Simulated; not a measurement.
# How many bands does the GW gap of GaS (P6_3/mmc) need?, part 2 of 2

Wanted: a G0W0 gap for GaS (P6_3/mmc) that is converged in bands and cutoff, or an estimate of the limit.

G0W0 on PBE, plane waves, PAW. Known limits of the many-body steps: not at the basis limit; no spin-orbit coupling.

So far. Step 4 (1278 empty bands, screening to 220 eV): Against the run with 6×6×2 mesh, 594 empty bands, screening to 132 eV, the gap moves by +0.07 eV.

## (5) Changing the frequency model: 6×6×2 mesh, 1278 empty bands, screening to 220 eV, plasmon pole

A plasmon pole stands in for the full frequency dependence of the screening; this run shows what that costs in accuracy.

Contents of input.yaml:

```yaml
crystal:
  lattice:
    - [3.585, 0.0, 0.0]
    - [-1.7925, 3.1047010726, 0.0]
    - [0.0, 0.0, 15.5]
  atoms:
    - { symbol: Ga, position: [0.3333333333, 0.6666666667, 0.17] }
    - { symbol: Ga, position: [0.6666666667, 0.3333333333, 0.67] }
    - { symbol: Ga, position: [0.3333333333, 0.6666666667, 0.33] }
    - { symbol: Ga, position: [0.6666666667, 0.3333333333, 0.83] }
    - { symbol: S, position: [0.3333333333, 0.6666666667, 0.6] }
    - { symbol: S, position: [0.6666666667, 0.3333333333, 0.1] }
    - { symbol: S, position: [0.3333333333, 0.6666666667, 0.9] }
    - { symbol: S, position: [0.6666666667, 0.3333333333, 0.4] }
kpoints:
  mp_grid: { grid: [6, 6, 2] }
hamiltonian:
  xc: pbe
scf:
  occupations: { method: fixed }
gw:
  n_empty_bands: 1278
  ecut_chi: 220.0
  qp_bands: [v2, c2]
  qp_kpoints: band_edges
  screening: { model: godby_needs }
```

Launch:

```bash
$ dft run input.yaml --threads 3 --pin off --max-ram 64512MiB --backend cuda --events-out ev --progress --plain --runs-dir out --devices 1 --max-vram 24GiB  # rebuilt from the run's record
```

Numbers of over 12 decimals in the logs are rounded to 6 here.

The program printed:

```text
GPUs: using 1 of 1 available (devices: 1).
[...]
GPU FFT provider: cuFFT
GPU libraries: cuBLAS 13.8.2, cuFFT 12.4.0, cuSOLVER 12.3.4
Crystal: 8 atoms, lattice volume = 172.520 Å³
Basis set: ecut = 420 eV, 3333 PW (Γ)
Bands: 46, of which v1, the nominal top of the filled ones, is band 38 counted from 1 (37 counted from 0)
Symmetry: 24 space group operations
[...]
k-points: 14 of 72
[...]
1    40      8.4362   -10.8221    -4.0288   -15.1455  0.7958     8.7313     8.7309  root
[...]
13    37      4.5171   -16.6499     1.6445   -14.0947  0.7786     3.6047     3.6065  root
    13    38      4.5171   -16.6499     1.6445   -14.0947  0.7786     3.6047     3.6065  root
    13    39      8.3517    -7.2154    -3.6540   -10.9147  0.8061     8.3969     8.3969  root
    13    40      8.3517    -7.2154    -3.6540   -10.9147  0.8061     8.3969     8.3969  root
[key lines of the parts left out:]
SCF converged after 6 iterations
Free energy (F): -18745.455248 eV
Fermi energy:    6.352174 eV
```

Run time: 3.2 min. Hardware: 1 × NVIDIA H100 80GB HBM3 (shared by 3 runs) with 3 threads of AMD EPYC 7R13 (Zen 3), shared host; peak memory 10 GiB; 6.4 min of CPU time.

This step gave:

| Item | Value |
| --- | --- |
| bands summed | 1316 |
| plasmon-pole fit frequency | 24.65 eV |
| RPA ε∞ on this mesh (eigenvalues) | 5.329, 6.815, 6.815 |
| plane waves in the screening matrix | 1327 |
| G0W0 gap on the mesh | 2.435 eV |
| k of the valence top | 0, 0, 0 |
| k of the conduction bottom | 0, -0.5, 0 |
| starting gap on the mesh | 1.576 eV |
| least direct G0W0 gap on the computed points | 2.717 eV |

Against the run with 6×6×2 mesh, 1278 empty bands, screening to 220 eV, the gap moves by −0.02 eV.

## (6) Changing the files and raising the bands: 6×6×2 mesh, 1894 empty bands, screening to 286 eV, hard PAW files

Other atomic data (hard PAW) test the pseudisation: the cutoff goes from 420 to 1020 eV and the valence electrons from 76 to 108, which opens shells that were frozen. Bands and screening cutoff change too, so the step is no clean test of the files.

Changes to input.yaml since step 5:

```diff
@@ -18,2 +18,3 @@
   xc: pbe
+  pseudopotentials: { kind: paw, source: dft }
 scf:
@@ -21,6 +22,6 @@
 gw:
-  n_empty_bands: 1278
-  ecut_chi: 220.0
+  n_empty_bands: 1894
+  ecut_chi: 286.0
   qp_bands: [v2, c2]
   qp_kpoints: band_edges
-  screening: { model: godby_needs }
+  screening: { model: contour_deformation }
```

The program printed:

```text
GPUs: using 1 of 1 available (devices: 1).
[...]
GPU FFT provider: cuFFT
GPU libraries: cuBLAS 13.8.2, cuFFT 12.4.0, cuSOLVER 12.3.4
Crystal: 8 atoms, lattice volume = 172.520 Å³
Basis set: ecut = 1020 eV, 12837 PW (Γ)
Bands: 65, of which v1, the nominal top of the filled ones, is band 54 counted from 1 (53 counted from 0)
Symmetry: 24 space group operations
[...]
k-points: 14 of 72
[...]
1    56      9.1998   -10.8294    -4.1210   -15.1537  0.7819     9.4036     9.4032  root
[...]
13    53      5.2765   -16.6568     1.6136   -14.1029  0.7597     4.3216     4.3362  root
    13    54      5.2765   -16.6568     1.6136   -14.1029  0.7597     4.3216     4.3362  root
    13    55      9.1121    -7.2170    -3.6655   -10.9166  0.7922     9.1462     9.1462  root
    13    56      9.1121    -7.2170    -3.6655   -10.9166  0.7922     9.1462     9.1462  root
[key lines of the parts left out:]
SCF converged after 9 iterations
Free energy (F): -37269.210601 eV
Fermi energy:    7.111678 eV
```

Elapsed: 4.9 min, on 1 × NVIDIA H100 80GB HBM3 (shared by 3 runs) with 3 threads; peak memory 16 GiB.

Numbers from this step:

| Item | Value |
| --- | --- |
| bands summed | 1948 |
| RPA ε∞ on this mesh (eigenvalues) | 5.325, 6.814, 6.814 |
| plane waves in the screening matrix | 1843 |
| G0W0 gap on the mesh | 2.482 eV |
| k of the valence top | 0, 0, 0 |
| k of the conduction bottom | 0, -0.5, 0 |
| starting gap on the mesh | 1.577 eV |
| least direct G0W0 gap on the computed points | 2.710 eV |

Against the run with 6×6×2 mesh, 1278 empty bands, screening to 220 eV, the gap moves by +0.02 eV.

## (7) Side by side

Times are wall times on 1 × NVIDIA H100 80GB HBM3 (shared by 3 runs) with 3 threads of AMD EPYC 7R13 (Zen 3), shared host, good to a factor of about two.

```tsv
mesh	files	frequency	bands summed	cutoff (eV)	start (eV)	G0W0 (eV)	time	host memory (GiB)
6×6×2	default PAW	contour deformation	248	66	1.576	2.243	16 s	1.4
6×6×2	default PAW	contour deformation	632	132	1.576	2.393	39 s	2.5
6×6×2	default PAW	contour deformation	1316	220	1.576	2.458	85 s	5.7
6×6×2	default PAW	plasmon pole	1316	220	1.576	2.435	3.2 min	10
6×6×2	hard PAW	contour deformation	1948	286	1.577	2.482	4.9 min	16
```

How the two edges are built up, in eV (the quasiparticle level is the starting level plus Σx plus Σc less Vxc):

```tsv
run	edge	start	Σx	Σc	Vxc	Z	QP
248 bands	valence top	6.35	-17.55	1.68	-15.52	0.77	6.01
248 bands	conduction bottom	7.93	-8.09	-3.38	-11.79	0.80	8.25
632 bands	valence top	6.35	-17.55	1.35	-15.52	0.76	5.67
632 bands	conduction bottom	7.93	-8.09	-3.56	-11.79	0.79	8.07
1316 bands	valence top	6.35	-17.55	1.19	-15.52	0.76	5.52
1316 bands	conduction bottom	7.93	-8.09	-3.65	-11.79	0.79	7.98
```

## (8) Summary of results

```yaml
248_bands_66_ev: 2.243 eV
632_bands_132_ev: 2.393 eV
1316_bands_220_ev: 2.458 eV
estimated_limit_in_bands_and_cutoff: 2.52 eV
mesh_and_start: 6×6×2, PBE
```

A line in one over the bands through the two highest rungs gives 2.52 eV, +0.06 eV from the top rung; the pair below gives 2.49 eV, in fair agreement. The rungs stand 0.28 eV (248 bands), 0.13 eV (632 bands) and 0.06 eV (1316 bands) from it. From 248 to 1316 bands the gap moves by +0.22 eV while the time grows 5.4-fold. Σc changes by −0.49 eV at the valence top and −0.27 eV at the conduction bottom, so both edges matter. The plasmon-pole model gives −0.02 eV against contour deformation, 3 % of the correction (the least direct gap moves by +0.05 eV), and saved no time in this program. With hard PAW files and 1948 bands the gap is 2.48 eV; the line for the default PAW files gives 2.48 eV at that count, a difference of +0.004 eV that holds the line's own error too. The cheapest rung within 0.1 eV of this estimate is that with 1316 bands (85 s). The many-body steps are scalar-relativistic: spin-orbit coupling is not in them.

[Paths, hosts, dates, memory and timing lines, banners, echoed tables and standing remarks are left out of the program output.]

[Logs are printed without paths, hosts, clocks, repeated set-up lines and the standing remarks that a program may print on its own settings, such as how far it seeks lower states.]

[Runs of the session that timed out or met a known fault of the program may be left out.]

[Cells called generated may have been cut or substituted from an entry of the Crystallography Open Database or the Materials Project.]

[Hosts, paths, dates, database ids (printed as entryN), source tags and the programs' standing remarks are cut or masked in the printed files.]
